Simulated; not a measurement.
# What other settings do to the phonons of AlIr (Pm-3m)

Which inputs matter for the phonons of AlIr (Pm-3m), and which break the run?

Program: an electronic-structure code. Level of theory: DFT PBEsol, scalar-relativistic, plane waves, PAW. Results are calculated unless marked as measured.

**1. Set-up**

It takes space group Pm-3m (No. 221, cubic). The conventional cell has a = 2.989 Å, b = 2.989 Å, c = 2.989 Å, α = 90.00°, β = 90.00°, γ = 90.00°. Nearest to Al lie 8 Ir at 2.59 Å. Ir has 8 Al at 2.59 Å nearest. Farther neighbours are not listed.

**2. Linear response at the zone centre**

The cell comes from relaxations at this level that are not shown. The zone centre comes first: it holds the modes that light can see, as far as symmetry allows. No field response is asked, since the mesh shows no gap.

Input file input.yaml:

```yaml
crystal:
  lattice:
    - [2.9888346127, 0.0, 0.0]
    - [0.0, 2.9888346127, 0.0]
    - [0.0, 0.0, 2.9888346127]
  atoms:
    - { symbol: Al, position: [0.0, 0.0, 0.0] }
    - { symbol: Ir, position: [0.5, 0.5, 0.5] }
kpoints:
  mp_grid: { grid: [12, 12, 12] }
hamiltonian:
  xc: pbesol
scf:
  occupations: { method: methfessel_paxton, width: 0.15 }
output:
  eigenvalues: true
phonons:
  method: dfpt
```

Launch:

```console
$ dft run input.yaml --threads 4 --pin off --max-ram 7168MiB --backend cpu --events-out ev --progress --plain --runs-dir out
```

Numbers of over 12 decimals in the logs are rounded to 6 here.

What it wrote:

```text
Engine: dft, aarch64-unknown-linux-gnu
Pseudopotentials: kind: paw
Pseudopotential: Al, paw, valence charge 3, recommended cutoff 420 eV (normal), Al.paw
Pseudopotential: Ir, paw, valence charge 17, recommended cutoff 420 eV (normal), Ir.paw
Functional definition: PBEsol
  exchange = pbesol_x
  correlation = pbesol_c
Crystal: 2 atoms, lattice volume = 26.700 Å³
Basis set: ecut = 420 eV, 485 PW (Γ), exchange–correlation on 40×40×40 points (8 copies of the dense FFT grid, shifted against one another)
Bands: 14, of which v1, the nominal top of the filled ones, is band 10 counted from 1 (9 counted from 0)
Symmetry: 48 space group operations
k-points: 196 of 1728 (irreducible under 8 space group operations, time reversal used)
Non-local potential: Al, projectors of the file, l = 0: 2, l = 1: 2, l = 2: 1
Non-local potential: Ir, projectors of the file, l = 0: 3, l = 1: 2, l = 2: 2, l = 3: 1
PAW form: soft (Blöchl's): semilocal exchange-correlation on the pseudo side does not see the compensation charge
PAW frozen core: Al, regenerated for the run's functional, and the local potential with it (the file was generated under x = pbe(κ = 0.804, μ = 0.219515), c = pbe(β = 0.066725))
PAW frozen core: Ir, regenerated for the run's functional, and the local potential with it (the file was generated under x = pbe(κ = 0.804, μ = 0.219515), c = pbe(β = 0.066725))
PAW one-centre angular grid: Al, 110 points (default); XC on 64 Gauss nodes
PAW one-centre angular grid: Ir, 590 points (default); XC on 64 Gauss nodes
Initial density: superposition of atomic densities (neutral atoms: chi_scale 0, normalization atom), corrected by the library's trained network
Initial wavefunctions: pseudopotential atomic-orbital guess
Functional: x = pbesol(κ = 0.804, μ = 0.123457), c = pbesol(β = 0.046)
SCF iter   1: F=—  HF=-12325.434390 eV  |F-HF|=—  |Δ(HF+E_count)|=         —  Δρ=3.57e-3  dr2=1.70e-3  ethr=1.77e-3  ⟨swp⟩=4.2  Hψ=12739  notcnv=0
preconditioner: auto → none  [insulator: Δε(μ)=0.129 eV  Ē_g=9.711 eV  σ=0.150 eV  W_gap=0.62  n_scr=6 (ndim 8)  ℏωp=24.9 eV  f_vac=0.000  D(μ)=0.35/eV (n_scr^D=0)  ε∞_Penn≈7.6]
SCF iter   2: F=—  HF=-12325.434327 eV  |F-HF|=—  |Δ(HF+E_count)|=   6.25e-5  S|Δr|=    0.00e0  Δρ=1.53e-3  dr2=1.99e-4  ethr=8.52e-6  ⟨swp⟩=2.1  Hψ=5294  notcnv=0
SCF iter   3: F=—  HF=-12325.434309 eV  |F-HF|=—  |Δ(HF+E_count)|=   1.84e-5  S|Δr|=    0.00e0  Δρ=2.55e-4  dr2=4.68e-6  ethr=9.97e-7  ⟨swp⟩=2.0  Hψ=3718  notcnv=0
SCF iter   4: F=—  HF=-12325.434311 eV  |F-HF|=—  |Δ(HF+E_count)|=   1.90e-6  S|Δr|=    0.00e0  Δρ=2.84e-5  dr2=6.13e-8  ethr=2.34e-8  ⟨swp⟩=2.0  Hψ=4629  notcnv=0
SCF iter   5: F=—  HF=-12325.434310 eV  |F-HF|=—  |Δ(HF+E_count)|=   8.35e-7  S|Δr|=    0.00e0  Δρ=1.28e-6  dr2=7.86e-11  ethr=3.07e-10  ⟨swp⟩=2.1  Hψ=3889  notcnv=0
SCF iter   6: F=-12325.434310 eV  HF=-12325.434310 eV  |F-HF|=1.82e-12  |Δ(HF+E_count)|=  3.82e-11  S|Δr|=    0.00e0  Δρ=1.95e-7  dr2=1.78e-12  ethr=1.00e-12  ⟨swp⟩=5.3  Hψ=11162  notcnv=0
SCF 1 converged in 6 iterations: F = -12325.434310 eV  dr2 = 1.78e-12
  greatest PAW one-centre occupation: 1.000 electrons in one spin orbital (limit 2), on the Ir atom at site 1 (counted from 0), in its partial waves of l = 0
DFPT response loops at Γ: preconditioner auto → Kerker (q_TF=auto, 2.600 Å⁻¹) (partly filled bands, converged f_vac=0.000); β = 1.00, the filter's whole step (`scf.mixing.beta` (0.50) is not read by the response loops under this deck's `scf.mixing.preconditioner`; to damp them name `kerker` or `kerker_dos`, under which they read `scf.mixing.beta`, and type it under 1.00, their step now; both keys bind the ground state too); Broyden in place of MSR1
SCF converged after 6 iterations
Stability not checked: this state was not tested for a lower state beside it, because cold or Methfessel-Paxton smearing, or corrected tetrahedra, fill the levels in a way that the test cannot read (fill_not_monotonic; see scf.lower_state_search)
Free energy (F): -12325.434310 eV
Harris-Foulkes:  -12325.434310 eV  (|F-HF|=1.82e-12)
Internal energy: -12325.436333 eV  (E = F + TS)
E sigma→0 (E₀):  -12325.434815 eV
Entropy (-TS):   0.002023 eV (1.011 meV/atom)
Fermi energy:    19.022398 eV
Step filling:    the computed levels leave a gap of 0.0000 eV = 0.0 smearing widths at the electron count; against every level under it full and every level over it empty, smearing changes F+E_penalty+E_count by +0.715 meV and its σ→0 estimate by +0.210 meV
--- Per-component energies (eV) ---
  E_band       = -161.234449
  E_kinetic    = 652.684885
  E_local      = -1627.170145  (includes V_loc(G=0)·N_el)
  E_nonlocal   = 85.733605
  E_hartree    = 649.307880
  E_xc         = -308.459207
  E_vxc        = -332.198386  (∫ρ·V_xc dr)
  E_paw        = -9544.009763  (= ΣΔE_a)
  E_vpaw       = -238.900195  (= ΣTr[D̂ρ^β])
  E_aug_tail   = 0.000058  (compensation charges beyond the density's cutoff)
  E_ewald      = -2233.808068
  E_core_change = 0.284424  (= ΣΔE_core)
  E_smearing   = 0.002023  (= −TS)
  E_closure    = 0.000000  (closes the sum)
  Σ components = -12325.434310   (vs F -12325.434310, Δ=0.00e0)
--- Band table (eV; the first three rows and the last of 196) ---
  k-point 0: bands = [... 6 lower, 13.0591, 17.1656, 17.1656, 17.1656, 23.2053, 23.2053, 23.2053, 28.8319]
  k-point 1: bands = [... 6 lower, 13.1166, 16.9813, 16.9813, 17.1840, 22.5314, 23.4920, 23.4920, 28.4526]
  k-point 2: bands = [... 6 lower, 13.2368, 16.5389, 16.5389, 17.2349, 21.2145, 24.2398, 24.2398, 27.5510]
  k-point 195: bands = [... 6 lower, 12.1536, 18.8228, 18.8228, 20.0017, 20.9500, 20.9500, 20.9500, 25.5268]
--- Phonons (Γ-DFPT): 2 representative perturbations + reference, on 196 of 1728 k-points (Σ response iterations 6) ---
  k mesh reduced under 8 symmetry operations, with k and −k counted as one. Each operation leaves every solved perturbation unchanged. A smaller set is not used because it would not reduce the number of displacements times k-points to solve
  ASR residual: 1.221e-4 → 0.000e0 eV/Å²; symmetrization residual: 6.560e-6 eV/Å²
  ASR residual per site (eV/Å²): 1.22e-4 1.31e-5
  Γ frequencies (cm⁻¹): 0.00 0.00 0.00 292.50 292.50 292.50
  non-analytic LO–TO correction: not included (Born effective charges unavailable; polar crystals: no LO–TO splitting at Γ)
```

Run time: 4.2 s. Hardware: 4 threads of Arm Neoverse V2, shared host; peak memory 0.49 GiB.

This step gave:

```
volume per atom                                         : 13.35 Å³
gap on the k-mesh                                       : 0 eV
sum-rule residual before enforcement                    : 1.22e-4 eV/Å²
point group                                             : m-3m
highest optical mode at the zone centre (no LO-TO term) : 292.5 cm⁻¹
lowest optical zone-centre mode                         : 292.5 cm⁻¹
```

Patterns of degenerate modes are one choice out of their space. The modes at Γ (shares of kinetic energy by element, %):

```csv
mode,frequency (cm⁻¹),symmetry,Al %,Ir %
1,0.0,acoustic,12,88
2,0.0,acoustic,12,88
3,0.0,acoustic,12,88
4,292.5,T1u,88,12
5,292.5,T1u,88,12
6,292.5,T1u,88,12
```

Displacements in mode 6 (292.5 cm⁻¹), the largest set to 1:
```
Al1  0.00  0.00  1.00
Ir2  0.00  0.00 -0.14
```

Before it was imposed, the acoustic sum rule was missed by 1.2e-4 eV/Å². Small misses are needed for a sound result but don't prove that mesh and cutoff are converged. The lowest optical mode is real, 292 cm⁻¹.

**3. Response at finite wavevector**

Stability and thermal properties need the whole zone. Linear response on a 4×4×4 q mesh gives force constants as far as a supercell of that size would.

Edit input.yaml of step 2 so:

```diff
@@ -18 +18,8 @@
   method: dfpt
+  qmesh: [4, 4, 4]
+  temperatures: { t_max: 1000, t_step: 50 }
+  qpath:
+    path:
+      - [[0.0, 0.0, 0.0], [0.0, 0.5, 0.0], [0.5, 0.5, 0.0], [0.0, 0.0, 0.0], [0.5, 0.5, 0.5], [0.0, 0.5, 0.0]]
+      - [[0.5, 0.5, 0.5], [0.5, 0.5, 0.0]]
+    npoints: 10
```

What it wrote:

```text
[...]
Crystal: 2 atoms, lattice volume = 26.700 Å³
Basis set: ecut = 420 eV, 485 PW (Γ), exchange–correlation on 40×40×40 points (8 copies of the dense FFT grid, shifted against one another)
Bands: 14, of which v1, the nominal top of the filled ones, is band 10 counted from 1 (9 counted from 0)
Symmetry: 48 space group operations
k-points: 84 of 1728
[...]
SCF iter   1: F=—  HF=-12325.434389 eV  |F-HF|=—  |Δ(HF+E_count)|=         —  Δρ=3.56e-3  dr2=1.70e-3  ethr=1.77e-3  ⟨swp⟩=4.2  Hψ=5479  notcnv=0
[...]
SCF iter   6: F=-12325.434310 eV  HF=-12325.434310 eV  |F-HF|=3.64e-12  |Δ(HF+E_count)|=  3.64e-11  S|Δr|=    0.00e0  Δρ=1.93e-7  dr2=1.73e-12  ethr=1.00e-12  ⟨swp⟩=5.3  Hψ=4779  notcnv=0
SCF 1 converged in 6 iterations: F = -12325.434310 eV  dr2 = 1.73e-12
[...]
iter 1 solved again at ethr=4.15e-9 eV; its pass at ethr=3.10e-3 eV (dr2=8.30e-7 eV) is discarded
SCF iter   1: F=—  HF=-12325.434310 eV  |F-HF|=—  |Δ(HF+E_count)|=         —  Δρ=2.39e-7  dr2=9.98e-12  ethr=4.15e-9  ⟨swp⟩=3.2  Hψ=9176  notcnv=0
eigensolver tolerance schedule: the retry pair's looser diagonalisation over-reported the residual by 83170.45 of it (diagonalisation noise at 0.13 of the residual, at the tolerance the schedule requests for it); recorded, not acted on — ethr = c·dr2/N_el stays at c = 1.0e-1
[...]
SCF iter   2: F=-12325.434310 eV  HF=-12325.434310 eV  |F-HF|=5.46e-12  |Δ(HF+E_count)|=   6.91e-8  S|Δr|=    0.00e0  Δρ=1.38e-7  dr2=2.75e-12  ethr=1.00e-12  ⟨swp⟩=5.8  Hψ=4734  notcnv=0
SCF 2 converged in 2 iterations: F = -12325.434310 eV  dr2 = 2.75e-12
phonons: the bands overlap, so this run is a metal and interpolates without the dipole-dipole term. If the crystal is really an insulator or semiconductor, its LO-TO splitting is missing
NSCF: frozen V_eff on 84 k-points
[...]
DFPT response loops at q = (0, 0, 0) (fractional): preconditioner auto → Kerker (q_TF=auto, 2.600 Å⁻¹) (partly filled bands, converged f_vac=0.000); β = 1.00, the filter's whole step (`scf.mixing.beta` (0.50) is not read by the response loops under this deck's `scf.mixing.preconditioner`; to damp them name `kerker` or `kerker_dos`, under which they read `scf.mixing.beta`, and type it under 1.00, their step now; both keys bind the ground state too); Broyden in place of MSR1
[...]
SCF converged after 6 iterations
[...]
Free energy (F): -12325.434310 eV
[...]
Internal energy: -12325.436333 eV  (E = F + TS)
E sigma→0 (E₀):  -12325.434815 eV
Entropy (-TS):   0.002023 eV (1.011 meV/atom)
Fermi energy:    19.022398 eV
[...]
--- Band table (eV; the first three rows and the last of 84) ---
  k-point 0: bands = [... 6 lower, 13.0591, 17.1656, 17.1656, 17.1656, 23.2053, 23.2053, 23.2053, 28.8319]
  k-point 1: bands = [... 6 lower, 13.1166, 16.9813, 16.9813, 17.1840, 22.5314, 23.4920, 23.4920, 28.4526]
  k-point 2: bands = [... 6 lower, 13.2368, 16.5389, 16.5389, 17.2349, 21.2145, 24.2398, 24.2398, 27.5510]
  k-point 83: bands = [... 6 lower, 12.1536, 18.8228, 18.8228, 20.0017, 20.9500, 20.9500, 20.9500, 25.5268]
--- Phonons (Γ-DFPT): 2 representative perturbations + reference (Σ response iterations 6) ---
  ASR residual: 1.176e-4 → 0.000e0 eV/Å²; symmetrization residual: 4.730e-6 eV/Å²
  ASR residual per site (eV/Å²): 1.18e-4 1.20e-5
  Γ frequencies (cm⁻¹): 0.00 0.00 0.00 292.50 292.50 292.50
--- Phonons (arbitrary-q DFPT): 10 irreducible q on the 4×4×4 mesh ---
  q = [0.0000, 0.0000, 0.0000] (star 1, of the zone-centre solve; hermiticity 1.27e-6, symmetrization 1.01e-12): 0.00 0.00 0.00 292.50 292.50 292.50
  q = [0.0000, 0.0000, 0.2500] (star 6, 4 solved perturbations in 1848 linear systems a pass and spin channel, the states on 588 of 1728 k-point pairs; hermiticity 1.86e-7, symmetrization 3.66e-12): 78.88 78.88 130.69 295.71 295.71 390.74
[...]
q = [0.0000, 0.2500, -0.5000] (star 12, 6 solved perturbations on 588 of 1728 k-point pairs; hermiticity 2.73e-7, symmetrization 1.37e-7): 116.33 128.81 154.22 287.60 325.94 381.57
[...]
sum rule: each row above includes the acoustic sum rule's correction from the zone centre's row sums; it moved no ω² by more than (1.09 cm⁻¹)²
  mesh force constants: q→R imaginary residual 2.19e-18; ASR residual 1.176e-4 → 0.000e0 eV/Å²; symmetrization residual 7.105e-15 eV/Å²
  interpolated dispersion: 62 rows × 6 modes
  density of states and harmonic sums: on the 24×24×24 q-mesh, interpolated from the force constants of a 4×4×4 supercell (no non-analytic term)
  largest difference from the sums on the solved wave vectors: F 1.17e-2 eV, S 1.57e-5 and C_V 4.02e-6 eV/K
  zero-point energy: 0.085250 eV/cell   skipped modes (ω ≤ 0): 3   left out of the sums: 3.62e-5 of the cell's modes: C_V's classical limit lies that fraction below 3 k_B per atom; for a crystal, a wire or a layer, F and S can be off by more, and a phonons.interpolated_qmesh denser along its periods is the remedy for the sampling
```

The job ended after 1.7 min (4 threads; peak memory 1.2 GiB; 6.6 min of CPU time).

Numbers from this step:

* sum-rule residual before enforcement: 1.18e-4 eV/Å²
* lowest frequency on the path: 0 cm⁻¹
* highest frequency on the path or at a solved wavevector: 442.6 cm⁻¹
* mean frequency: 229.2 cm⁻¹
* Debye temperature (second moment): 469 K
* logarithmic mean frequency: 202.5 cm⁻¹
* lowest mode on the q mesh (acoustic modes at Γ apart): 78.88 cm⁻¹
* zero-point energy per atom: 42.63 meV
* heat capacity at 300 K: 22.22 J/(mol atoms K)
* vibrational entropy at 300 K: 27.11 J/(mol atoms K)
* edges of the widest gap between branches, on path and mesh: 176.4, 275 cm⁻¹

Frequencies (cm⁻¹) solved at each irreducible wavevector; negative means imaginary. Frequencies by wavevector, by row:

```
q in reciprocal lattice units  star  mode 1  mode 2  mode 3  mode 4  mode 5  mode 6
                        0 0 0     1       0       0       0   292.5   292.5   292.5
                     0 0 0.25     6    78.9    78.9   130.7   295.7   295.7   390.7
                     0 0 -0.5     3   111.1   111.1   176.4   300.9   300.9   442.6
                  0 0.25 0.25    12    97.6   103.1   147.1   290.9   322.5   369.5
                  0 0.25 -0.5    12   116.3   128.8   154.2   287.6   325.9   381.6
                  0 -0.5 -0.5     3   124.3   138.7   138.7     275     345     345
               0.25 0.25 0.25     8   122.1   122.1     150     322     322   345.2
               0.25 0.25 -0.5    12   133.3   135.2   148.9   315.4   324.2   359.6
               0.25 -0.5 -0.5     6   133.4   152.4   152.4   315.3   345.9   345.9
               -0.5 -0.5 -0.5     1     165     165     165   348.7   348.7   348.7
```

Symmetry leaves 10 wavevectors to solve. The lowest mode among them, the acoustic zeros apart, lies at q = (0, 0, 0.25) and is real, 78.9 cm⁻¹.

**4. Test: looser force threshold**

The change under test: looser force threshold. Small displacements give small forces, which a loose threshold can swamp. Against the base run the input also has finite displacements, to which this key belongs, in place of linear response, in the unit cell and a cap on SCF iterations.

input.yaml, the sections that differ from step 3:

```yaml
scf:
  occupations: { method: methfessel_paxton, width: 0.15 }
  max_iter: 50
phonons:
  method: fd
  supercell: [1, 1, 1]
  dr2_threshold: 0.0001
  amplitude: 0.002
# crystal, kpoints, hamiltonian, output: as in step 3
```

What it wrote:

```text
Warning: phonons.dr2_threshold = 1e-4 eV is looser than this run's default, which is 1e-7 eV or tighter. The error in the forces grows as the threshold's square root, so leave the key out unless less accurate forces are enough
[...]
Crystal: 2 atoms, lattice volume = 26.700 Å³
Basis set: ecut = 420 eV, 485 PW (Γ), exchange–correlation on 40×40×40 points (8 copies of the dense FFT grid, shifted against one another)
Bands: 14, of which v1, the nominal top of the filled ones, is band 10 counted from 1 (9 counted from 0)
Symmetry: 48 space group operations
k-points: 84 of 1728
[...]
SCF iter   1: F=—  HF=-12325.434480 eV  |F-HF|=—  |Δ(HF+E_count)|=         —  Δρ=3.56e-3  dr2=1.70e-3  ethr=1.77e-3  ⟨swp⟩=4.2  Hψ=5479  notcnv=0
[...]
SCF iter   4: F=-12325.434310 eV  HF=-12325.434310 eV  |F-HF|=3.23e-8  |Δ(HF+E_count)|=   1.36e-6  S|Δr|=    0.00e0  Δρ=2.78e-5  dr2=5.82e-8  ethr=2.34e-8  ⟨swp⟩=5.1  Hψ=5413  notcnv=0
SCF 1 converged in 4 iterations: F = -12325.434310 eV  dr2 = 5.82e-8
[...]
Symmetry: 6 space group operations
k-points: 189 of 1728 (time reversal used)
[...]
SCF iter   3: F=-12325.434295 eV  HF=-12325.434295 eV  |F-HF|=1.64e-9  |Δ(HF+E_count)|=   1.74e-8  S|Δr|=    0.00e0  Δρ=1.58e-5  dr2=2.72e-8  ethr=8.53e-10  ⟨swp⟩=2.0  Hψ=9627  notcnv=0
SCF 2 converged in 3 iterations: F = -12325.434295 eV  dr2 = 2.72e-8
[...]
SCF iter   3: F=-12325.434295 eV  HF=-12325.434295 eV  |F-HF|=2.03e-8  |Δ(HF+E_count)|=   2.29e-7  S|Δr|=    0.00e0  Δρ=4.38e-5  dr2=1.12e-7  ethr=6.44e-9  ⟨swp⟩=4.0  Hψ=8886  notcnv=0
SCF 3 converged in 3 iterations: F = -12325.434295 eV  dr2 = 1.12e-7
SCF converged after 4 iterations
[...]
Free energy (F): -12325.434310 eV
[...]
Internal energy: -12325.436332 eV  (E = F + TS)
E sigma→0 (E₀):  -12325.434815 eV
Entropy (-TS):   0.002023 eV (1.011 meV/atom)
Fermi energy:    19.022451 eV
[...]
--- Band table (eV; the first three rows and the last of 84) ---
  k-point 0: bands = [... 6 lower, 13.0592, 17.1656, 17.1656, 17.1656, 23.2053, 23.2053, 23.2053, 28.8319]
  k-point 1: bands = [... 6 lower, 13.1166, 16.9814, 16.9814, 17.1841, 22.5314, 23.4919, 23.4919, 28.4526]
  k-point 2: bands = [... 6 lower, 13.2369, 16.5390, 16.5390, 17.2350, 21.2144, 24.2397, 24.2397, 27.5510]
  k-point 83: bands = [... 6 lower, 12.1537, 18.8229, 18.8229, 20.0016, 20.9500, 20.9500, 20.9500, 25.5268]
--- Phonons: 2 displaced members + reference (amplitude 0.002 Å, Σ member SCF iterations 6) ---
  symmetry images taken by strict's conditions (phonons.symmetry_images: auto; settled by no image being taken that strict refuses)
  ASR residual: 4.073e-2 → 0.000e0 eV/Å²; symmetrization residual: 2.244e-2 eV/Å²
  largest component of a force at the reference: 6.5e-29 eV/Å
  ASR residual per site (eV/Å²): 2.27e-2 4.07e-2
  Γ frequencies (cm⁻¹): 0.00 0.00 0.00 291.71 291.71 291.71
[...]
```

Wall time 3.1 s (4 threads); peak memory 0.39 GiB; 9.2 s of CPU time.

This step gave:

| Property | Result |
| --- | --- |
| sum-rule residual before enforcement | 0.04073 eV/Å² |
| highest optical mode at the zone centre (no LO-TO term) | 291.7 cm⁻¹ |
| lowest optical zone-centre mode | 291.7 cm⁻¹ |

Patterns of degenerate modes are one choice out of their space. The modes at Γ (shares of kinetic energy by element, %):

```csv
mode,frequency (cm⁻¹),symmetry,Al %,Ir %
1,0.0,acoustic,12,88
2,0.0,acoustic,12,88
3,0.0,acoustic,12,88
4,291.7,T1u,88,12
5,291.7,T1u,88,12
6,291.7,T1u,88,12
```

With finite displacements and looser force threshold in place of linear response, the modes at Γ move by up to 0.8 cm⁻¹.

(Continued in part 2 of 2.)

[Logs are printed without paths, hosts, clocks, repeated set-up lines and the standing remarks that a program may print on its own settings, such as how far it seeks lower states.]

[Hosts, paths, dates, database ids (printed as entryN), source tags and the programs' standing remarks are cut or masked in the printed files.]
